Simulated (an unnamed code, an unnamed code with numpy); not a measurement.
# Band extrema and thermoelectric coefficients of Cu2O (Cuprite), part 2 of 2

Wanted: the gap, valleys, effective masses and constant-relaxation-time transport of Cu2O (Cuprite).

unnamed code; DFT PBEsol, scalar-relativistic, plane waves, PAW.

So far, gap on the ground-state mesh (eV): step 2 (a first look on a coarse mesh) 0.498; step 3 (relaxing cell and atoms, k-mesh 8×8×8, smearing width 0.02 eV) 0.561. The relaxed cell has a = 4.222 Å (conventional setting).

The database entry behind the starting cell differs from later determinations by our own check (0.1 to 0.3 % short, probably kX units), so it need not match the best structure at ambient conditions.

### 5. Band mesh and path

Transport needs the bands over the whole zone. They are solved at fixed density on 10×10×10 points, with empty bands.

File input.yaml:

```yaml
crystal:
  lattice:
    - [4.2223527861, 0.0, 0.0]
    - [0.0, 4.2223527861, 0.0]
    - [0.0, 0.0, 4.2223527861]
  atoms:
    - { symbol: Cu, position: [0.25, 0.25, 0.25] }
    - { symbol: Cu, position: [0.25, 0.75, 0.75] }
    - { symbol: Cu, position: [0.75, 0.75, 0.25] }
    - { symbol: Cu, position: [0.75, 0.25, 0.75] }
    - { symbol: O, position: [0.0, 0.0, 0.0] }
    - { symbol: O, position: [0.5, 0.5, 0.5] }
kpoints:
  mp_grid: { grid: [8, 8, 8] }
  band_path:
    path:
      - [[0.0, 0.0, 0.0], [0.0, 0.5, 0.0], [0.5, 0.5, 0.0], [0.0, 0.0, 0.0], [0.5, 0.5, 0.5], [0.0, 0.5, 0.0]]
      - [[0.5, 0.5, 0.0], [0.5, 0.5, 0.5]]
    npoints: 8
hamiltonian:
  xc: pbesol
scf:
  occupations: { method: gaussian, width: 0.01 }
  n_extra_bands: 12
output:
  eigenvalues: true
  boltztrap: { nscf_kmesh: [10, 10, 10] }
checkpoint:
  read: start.run
  write: ck
  compress: false
  write_wavefunctions: false
  write_every: 100000
```

Command:

```
$ dft run input.yaml --threads 16 --pin off --max-ram 61440MiB --backend cuda --events-out ev --progress --plain --runs-dir out
```

Numbers of over 12 decimals in the logs are rounded to 6 here.

What it wrote:

```text
Warning: checkpoint.read: basis.xc_grid differs: saved 2, current 1 (points along each axis for each point of the dense box; where the key is left out runs that use forces, runs that use the stress, dielectric runs by a finite field, finite-displacement phonons, runs of phonons.displacement_patterns under a GGA or a meta-GGA, phonons by method: dfpt, dielectric runs by the response, runs on support functions, runs on [...]
[...]
GPU FFT provider: cuFFT
GPU libraries: cuBLAS 13.8.1, cuFFT 12.4.0, cuSOLVER 12.3.2
[...]
Crystal: 6 atoms, lattice volume = 75.277 Å³
Basis set: ecut = 420 eV, 1419 PW (Γ)
Bands: 56, of which v1, the nominal top of the filled ones, is band 44 counted from 1 (43 counted from 0)
Symmetry: 48 space group operations
[...]
k-points: 35 of 512
[...]
GPU buffer pool allocated for 27000 grid points (all kernels)
[...]
SCF iter   2: F=-27473.945846 eV  HF=-27473.945846 eV  |F-HF|=5.09e-11  |Δ(HF+E_count)|=   2.19e-8  Δρ=3.77e-7  dr2=6.95e-11  ethr=1.00e-12  ⟨swp⟩=5.3  Hψ=6959  notcnv=0
SCF 1 converged in 2 iterations: F = -27473.945846 eV  dr2 = 6.95e-11
[...]
NSCF: frozen V_eff on 50 k-points, pencils in batches of 32, up to order 248
[...]
SCF converged after 2 iterations
Free energy (F): -27473.945846 eV
[...]
Internal energy: -27473.945846 eV  (E = F + TS)
E sigma→0 (E₀):  -27473.945846 eV
Fermi energy:    11.578175 eV
[...]
--- Band table (eV; the first three rows and the last of 35) ---
  k-point 0: bands = [... 40 lower, 9.6858, 11.2977, 11.2977, 11.2977, 11.8584, 12.3512, 12.3512, 19.3243, ... 8 higher]
  k-point 1: bands = [... 40 lower, 9.6694, 10.6447, 11.2568, 11.2568, 11.9956, 12.6194, 13.0543, 18.9751, ... 8 higher]
  k-point 2: bands = [... 40 lower, 9.6869, 9.8390, 11.1396, 11.1396, 12.3876, 13.3110, 13.8532, 18.2563, ... 8 higher]
  k-point 34: bands = [... 40 lower, 10.2644, 10.7084, 10.7084, 10.7084, 13.6240, 13.6240, 13.6240, 16.2318, ... 8 higher]
```

The job ended after 2.4 s (1 × NVIDIA GB200 with 16 threads of Arm Neoverse V2, shared host; peak memory 1.1 GiB).

The electronic bands at the labelled points (eV, zero at the Fermi level of the run; v1 is the highest filled band, c1 the lowest empty one):

```tsv
point	v4	v3	v2	v1	c1	c2	c3	c4
Γ	-1.89	-0.28	-0.28	-0.28	0.28	0.77	0.77	7.75
halfway	-1.89	-1.74	-0.44	-0.44	0.81	1.73	2.27	6.68
X	-1.52	-1.52	-0.70	-0.70	2.00	2.00	3.87	3.87
halfway	-1.58	-1.58	-0.85	-0.85	1.95	1.95	3.59	3.59
M	-1.54	-1.54	-0.97	-0.97	1.58	1.58	3.58	3.58
halfway	-1.83	-1.59	-0.89	-0.58	1.21	2.19	2.86	5.07
Γ	-1.89	-0.28	-0.28	-0.28	0.28	0.77	0.77	7.75
halfway	-1.82	-1.18	-1.18	-0.78	1.60	2.82	2.82	4.33
R	-1.31	-0.87	-0.87	-0.87	2.05	2.05	2.05	4.65
halfway	-1.60	-1.42	-1.01	-0.88	2.02	2.63	2.70	4.22
X	-1.52	-1.52	-0.70	-0.70	2.00	2.00	3.87	3.87
jump to M	-1.54	-1.54	-0.97	-0.97	1.58	1.58	3.58	3.58
halfway	-1.28	-1.28	-1.18	-0.90	1.40	2.96	2.96	3.20
R	-1.31	-0.87	-0.87	-0.87	2.05	2.05	2.05	4.65
```

The path shows a direct gap of 0.56 eV (valence top at Γ, conduction bottom at Γ).

### 6. Effective masses

Central differences along 13 directions give the curvature at each extremum. Two step lengths are used, which the caption names.

input.yaml, the sections that differ from step 5:

```yaml
kpoints:
  mp_grid: { grid: [8, 8, 8] }
output:
  eigenvalues: true
  eigenstates:
    kpoints:
      - [0.0, 0.0, 0.0]
      - [0.005376067, 0.0, 0.0]
      - [0.0, 0.005376067, 0.0]
      - [0.0, 0.0, 0.005376067]
      - [0.003801453, 0.003801453, 0.0]
      - [0.003801453, -0.003801453, 0.0]
      - [0.003801453, 0.0, 0.003801453]
      - [0.003801453, 0.0, -0.003801453]
      [... 151 more points cut here ...]
# crystal, hamiltonian, scf, checkpoint: as in step 5
```

What it wrote:

```text
[...]
GPU FFT provider: cuFFT
GPU libraries: cuBLAS 13.8.1, cuFFT 12.4.0, cuSOLVER 12.3.2
[...]
Crystal: 6 atoms, lattice volume = 75.277 Å³
Basis set: ecut = 420 eV, 1419 PW (Γ)
Bands: 56, of which v1, the nominal top of the filled ones, is band 44 counted from 1 (43 counted from 0)
Symmetry: 48 space group operations
[...]
k-points: 35 of 512
[...]
GPU buffer pool allocated for 27000 grid points (all kernels)
[...]
SCF iter   2: F=-27473.945846 eV  HF=-27473.945846 eV  |F-HF|=5.09e-11  |Δ(HF+E_count)|=   2.19e-8  Δρ=3.77e-7  dr2=6.95e-11  ethr=1.00e-12  ⟨swp⟩=5.3  Hψ=6959  notcnv=0
SCF 1 converged in 2 iterations: F = -27473.945846 eV  dr2 = 6.95e-11
[...]
SCF converged after 2 iterations
Free energy (F): -27473.945846 eV
[...]
Internal energy: -27473.945846 eV  (E = F + TS)
E sigma→0 (E₀):  -27473.945846 eV
Fermi energy:    11.578175 eV
[...]
--- Band table (eV; the first three rows and the last of 35) ---
  k-point 0: bands = [... 40 lower, 9.6858, 11.2977, 11.2977, 11.2977, 11.8584, 12.3512, 12.3512, 19.3243, ... 8 higher]
  k-point 1: bands = [... 40 lower, 9.6694, 10.6447, 11.2568, 11.2568, 11.9956, 12.6194, 13.0543, 18.9751, ... 8 higher]
  k-point 2: bands = [... 40 lower, 9.6869, 9.8390, 11.1396, 11.1396, 12.3876, 13.3110, 13.8532, 18.2563, ... 8 higher]
  k-point 34: bands = [... 40 lower, 10.2644, 10.7084, 10.7084, 10.7084, 13.6240, 13.6240, 13.6240, 16.2318, ... 8 higher]
```

The job ended after 2.5 s (1 × NVIDIA GB200 with 16 threads; peak memory 1.1 GiB).

Numbers from this step:

* gap: 0.5607 eV
* least direct gap at the extrema: 0.5607 eV

Principal masses from central differences at 0.008 and 0.03 1/Å; none where several bands meet, where no mass tensor could be fitted or where the gap at the point is too small for a parabola. Band extrema:

```tsv
band	point	k1	k2	k3	valleys in the zone	degeneracy	E - E_VBM (eV)	direct gap there (eV)	m1 (m_e)	m2 (m_e)	m3 (m_e)	DOS mass of one valley (m_e)	conductivity mass (m_e)	non-parabolicity (1/eV)
conduction	(0,0,0)	0	0	0	1	1	0.5607	0.5607	0.954	0.954	0.954	0.954	0.954	-
valence	(0,0,0)	0	0	0	1	3	0	0.5607	-	-	-	-	-	-
valence	(-0.5,-0.5,-0.5)	-0.5	-0.5	-0.5	1	3	-0.5893	2.916	-	-	-	-	-	-
```

Cartesian directions of the cell. Directional masses, by row:

```tsv
band	point	branch from the edge	offset from the edge (eV)	m along 100 (m_e)	m along 010 (m_e)	m along 001 (m_e)	m along 110 (m_e)	m along 101 (m_e)	m along 011 (m_e)	m along 111 (m_e)
conduction	(0,0,0)	1	0	0.951	0.951	0.951	0.953	0.953	0.953	0.957
valence	(0,0,0)	1	0	3.18	3.18	3.18	3.18	3.18	3.18	2.97
valence	(0,0,0)	2	0	3.18	3.18	3.18	0.411	0.411	0.411	0.222
valence	(0,0,0)	3	0	0.115	0.115	0.115	0.152	0.152	0.152	0.222
valence	(-0.5,-0.5,-0.5)	1	0	13.9	13.9	13.9	18.1	18.1	18.1	2.23
valence	(-0.5,-0.5,-0.5)	2	0	0.81	0.81	0.81	0.809	0.809	0.809	2.23
valence	(-0.5,-0.5,-0.5)	3	0	0.81	0.81	0.81	0.8	0.8	0.8	0.606
```

The refined gap is 0.561 eV, within a few meV of the value on the ground-state mesh. The valence top is threefold here, which spin–orbit coupling would split.

### 7. Boltzmann transport at constant relaxation time

The bands are interpolated by star functions and summed on a fine mesh. With rigid bands and one relaxation time τ, the Seebeck coefficient is free of τ and the conductivities scale with it.

This step: DFT PBEsol, scalar-relativistic, plane waves, PAW (unnamed code with numpy post-processing).

This step gave:

| Quantity | Value |
| --- | --- |
| hole density-of-states mass at 300 K | 3.76 m_e, all valleys |
| electron density-of-states mass at 300 K | 0.904 m_e, all valleys; rough where light |
| gap used | 0.5607 eV |

Rigid bands, constant relaxation time; rows that the mesh does not resolve are left out; x, y and z agree. Transport, by row, the first 40 of 48 rows:

```tsv
T (K)	doping (cm^-3, + holes)	mu - E_VBM (eV)	S x (uV/K)	sigma/tau x (1/(Ω m s))	kappa_e/tau x (W/(m K s))	S² sigma/tau x (W/(m K² s))	R_H, B along z (cm³/C)	Lorenz number (1e-8 V²/K²)	conductivity mass (m_e)	minority/majority carriers	mean S with tau ~ 1/DOS (uV/K)
300	-1.00e21	0.9255	-30.1	2.77e19	1.99e14	2.51e10	-0.00623	2.39	1.02	5.20e-17	-19.6
300	-3.00e20	0.7258	-65.4	8.32e18	5.74e13	3.55e10	-0.0208	2.3	1.02	3.90e-13	-44.2
300	-1.00e20	0.6366	-119.2	2.84e18	1.81e13	4.03e10	-0.0624	2.13	0.994	3.70e-11	-84.5
300	-3.00e19	0.5808	-201.1	8.70e17	5.18e12	3.52e10	-0.208	1.99	0.972	1.10e-9	-156.3
300	-1.00e19	0.5447	-288	2.93e17	1.69e12	2.43e10	-0.624	1.92	0.961	1.30e-8	-239
300	-3.00e18	0.5109	-388.9	8.84e16	5.04e11	1.34e10	-2.08	1.9	0.956	1.60e-7	-338
300	-1.00e18	0.4817	-482.7	2.95e16	1.68e11	6.88e9	-6.24	1.89	0.955	1.50e-6	-431.3
300	-1.00e17	0.4218	-680.5	2.96e15	1.72e10	1.37e9	-62.4	1.94	0.954	1.50e-4	-629
300	1.00e17	0.1942	847.1	1.84e15	1.08e10	1.32e9	129	1.96	1.53	1.50e-4	797.6
300	1.00e18	0.1346	649.3	1.84e16	1.01e11	7.76e9	12.9	1.84	1.53	1.50e-6	603
300	3.00e18	0.1061	554.7	5.52e16	3.04e11	1.70e10	4.32	1.84	1.53	1.70e-7	508.5
300	1.00e19	0.0746	451.3	1.84e17	1.02e12	3.75e10	1.3	1.84	1.53	1.50e-8	405.2
300	3.00e19	0.0451	357.7	5.51e17	3.06e12	7.05e10	0.433	1.85	1.53	1.60e-9	311.8
300	1.00e20	0.0101	257.5	1.82e18	1.04e13	1.21e11	0.131	1.9	1.54	1.20e-10	212.7
300	3.00e20	-0.0292	172.5	5.39e18	3.22e13	1.60e11	0.0436	1.99	1.57	8.90e-12	130.3
300	1.00e21	-0.0945	97.5	1.73e19	1.12e14	1.64e11	0.0122	2.17	1.63	2.10e-13	61.3
600	-1.00e21	0.92	-60.3	2.76e19	3.85e14	1.00e11	-0.00631	2.32	1.02	9.50e-9	-36.8
600	-3.00e20	0.7132	-119.6	8.33e18	1.06e14	1.19e11	-0.0208	2.12	1.02	1.70e-6	-87.9
600	-1.00e20	0.6089	-194.2	2.81e18	3.37e13	1.06e11	-0.0624	2	1	3.90e-5	-152.1
600	-3.00e19	0.5288	-288.7	8.50e17	1.02e13	7.09e10	-0.208	2	0.995	6.10e-4	-241.6
600	-1.00e19	0.4671	-375.7	2.87e17	4.44e12	4.05e10	-0.614	2.58	0.988	0.006	-330.7
600	-3.00e18	0.406	-429.7	9.43e16	4.70e12	1.74e10	-1.74	8.3	-	0.062	-421.9
600	-1.00e18	0.3643	-335.1	4.86e16	7.63e12	5.45e9	-2.42	26.2	-	0.31	-464.7
600	-1.00e17	0.3369	-120.4	3.70e16	9.73e12	5.37e8	-1.18	43.8	-	0.88	-454.3
600	1.00e17	0.3304	-51.4	3.59e16	1.00e13	94800000	-0.586	46.4	-	0.88	-442.3
600	1.00e18	0.303	252.3	3.73e16	9.66e12	2.38e9	2.09	43.2	-	0.31	-325.7
600	3.00e18	0.2618	515	6.05e16	6.36e12	1.60e10	2.84	17.5	-	0.062	56.9
600	1.00e19	0.2023	529.9	1.74e17	3.84e12	4.89e10	1.17	3.67	1.63	0.0063	402.7
600	3.00e19	0.145	448.6	5.14e17	6.18e12	1.04e11	0.403	2	1.64	7.00e-4	385.3
600	1.00e20	0.0802	347.7	1.71e18	1.86e13	2.06e11	0.121	1.82	1.65	6.00e-5	292.7
600	3.00e20	0.0163	256.9	5.06e18	5.55e13	3.34e11	0.0397	1.83	1.67	5.80e-6	203.4
600	1.00e21	-0.0695	165	1.63e19	1.85e14	4.44e11	0.0112	1.89	1.73	3.30e-7	113.7
900	-1.00e21	0.9093	-89.4	2.75e19	5.65e14	2.20e11	-0.00652	2.28	1.02	7.90e-6	-54.5
900	-3.00e20	0.6905	-161.1	8.32e18	1.57e14	2.16e11	-0.021	2.09	1.02	4.40e-4	-122.3
900	-1.00e20	0.5662	-239.7	2.82e18	6.05e13	1.62e11	-0.0617	2.39	1.01	0.0066	-198
900	-3.00e19	0.4643	-294	9.47e17	5.30e13	8.18e10	-0.17	6.22	-	0.076	-282.8
900	-1.00e19	0.403	-228.6	5.16e17	7.84e13	2.70e10	-0.23	16.9	-	0.35	-325.7
900	-3.00e18	0.3746	-130.4	4.24e17	9.26e13	7.21e9	-0.178	24.3	-	0.72	-331.3
900	-1.00e18	0.3661	-91.3	4.08e17	9.60e13	3.40e9	-0.145	26.2	-	0.9	-329.4
900	-1.00e17	0.3622	-72.4	4.02e17	9.73e13	2.11e9	-0.128	26.9	-	0.99	-327.8
```

Mean of the diagonal. Seebeck coefficient against p-type doping:

```tsv
p-type doping (cm^-3)	300 K (μV/K)	600 K (μV/K)	900 K (μV/K)
1.0e17	847	-51.4	-68.1
1.0e18	649	252	-48.5
3.0e18	555	515	-3.3
1.0e19	451	530	150
3.0e19	358	449	363
1.0e20	258	348	384
3.0e20	172	257	306
1.0e21	97.5	165	210
```

The density of states has structure finer than the step of the table below, so its rows give means over 0.2 eV, whole bins alone (the curve runs from -1.5 to 2.06 eV). Peaks (eV: height): -1.28: 12.2, -0.62: 17.6, 1.90: 3.67.

The density of states by energy, zero at the valence-band maximum; means over each step:

```tsv
energy (eV)	density of states (states/eV/cell)
-1.4	7.29
-1.2	7.06
-1.0	2.67
-0.8	3.84
-0.6	10.1
-0.4	4.60
-0.2	1.86
0.0	0.369
0.2	0
0.4	0
0.6	0.0831
0.8	0.253
1.0	0.353
1.2	0.520
1.4	0.738
1.6	1.28
1.8	2.22
```

The hot, lightly doped rows show conduction by both carriers. Its onset is set by the gap, which a semilocal level does not get right.

Settings: bands on 10×10×10 points, 416 star functions (5 a point), sums on 70×70×70; no shift of the gap.

The thermal density-of-states mass of electrons, 0.90 mₑ, agrees with 0.95 mₑ from the curvature and the valley count.

### 8. Summary of results

```
gap                                                      : 0.561 eV, direct
valence-band maximum                                     : k = (0, 0, 0)
conduction-band minimum                                  : k = (0, 0, 0)
electron masses (mₑ)                                     : 0.954, 0.954, 0.954
hole masses along [100], from the top branch down (mₑ)   : 3.18, 3.18, 0.115
hole masses along [111], from the top branch down (mₑ)   : 2.97, 0.222, 0.222
Seebeck coefficient at 300 K, n-type 1e19 cm⁻³ (x, y, z) : -288, -288, -288 µV/K
Seebeck coefficient at 300 K, p-type 1e19 cm⁻³ (x, y, z) : 451, 451, 451 µV/K
```

Cu2O (Cuprite) has a direct gap of 0.56 eV at this level, from k = (0, 0, 0) to k = (0, 0, 0), with conductivity masses of 0.95 mₑ (from the curvature) for electrons and 1.5 mₑ (thermal average) for holes. The conduction valley is nearly isotropic. The valence top is 3-fold degenerate, so holes have several branches whose masses depend on direction. At 1e20 cm⁻³ and 300 K the power factor over τ is larger for holes, by a factor of 3.0; equal relaxation times are assumed, which favours heavy bands. At low doping and high temperature, carriers excited across this gap cut the Seebeck coefficient and raise the Lorenz number. Between 1e17 and 1e18 cm⁻³ the Seebeck coefficient of holes falls by 198 µV/K, the (k/e) ln 10 = 198 µV/K a decade of a non-degenerate gas. Semilocal functionals usually give gaps that are too small, and light masses that are too light along with them. Without spin–orbit coupling the valence top is threefold; the coupling would split off one band and change the heavy-hole masses. Heavy hole masses rest on level differences of a few meV, which the changing plane-wave count disturbs at this cutoff; they can be off by a quarter.

Calculation against experiment:

```
                                       quantity  measured           PBEsol
                         lattice constant a (Å)     4.268   4.222 (-1.1 %)
                     band gap (direct gap) (eV)      2.17  0.56 (-1.61 eV)
effective mass (band mass at the minimum) (m_e)      0.99    0.95 (-3.6 %)
```

Measured values from arxiv:1311.4701 (2013), arxiv:2103.03167 (2021) and pmc:5959916 (2018).

How well it matches: The lattice constant a is off by -1.1 %: fair agreement. The band gap is off by -1.61 eV: a clear miss. Local and semilocal functionals usually give gaps below the measured ones. Zero-point and thermal motion shift the measured gap. The effective mass is off by -3.6 %: good agreement. The grades are ours: good and fair within 0.7 and 1.5 % for the lattice constant a. Zero-point motion and thermal expansion (measured at up to 293 K) are not in the computed lattice constants.

[Launcher and loader lines and one remark on files are left out of these logs.]

[Logs are printed without paths, hosts, clocks, repeated set-up lines and the standing remarks that a program may print on its own settings, such as how far it seeks lower states.]

[Hosts, paths, dates, database ids (printed as entryN), source tags and the programs' standing remarks are cut or masked in the printed files.]
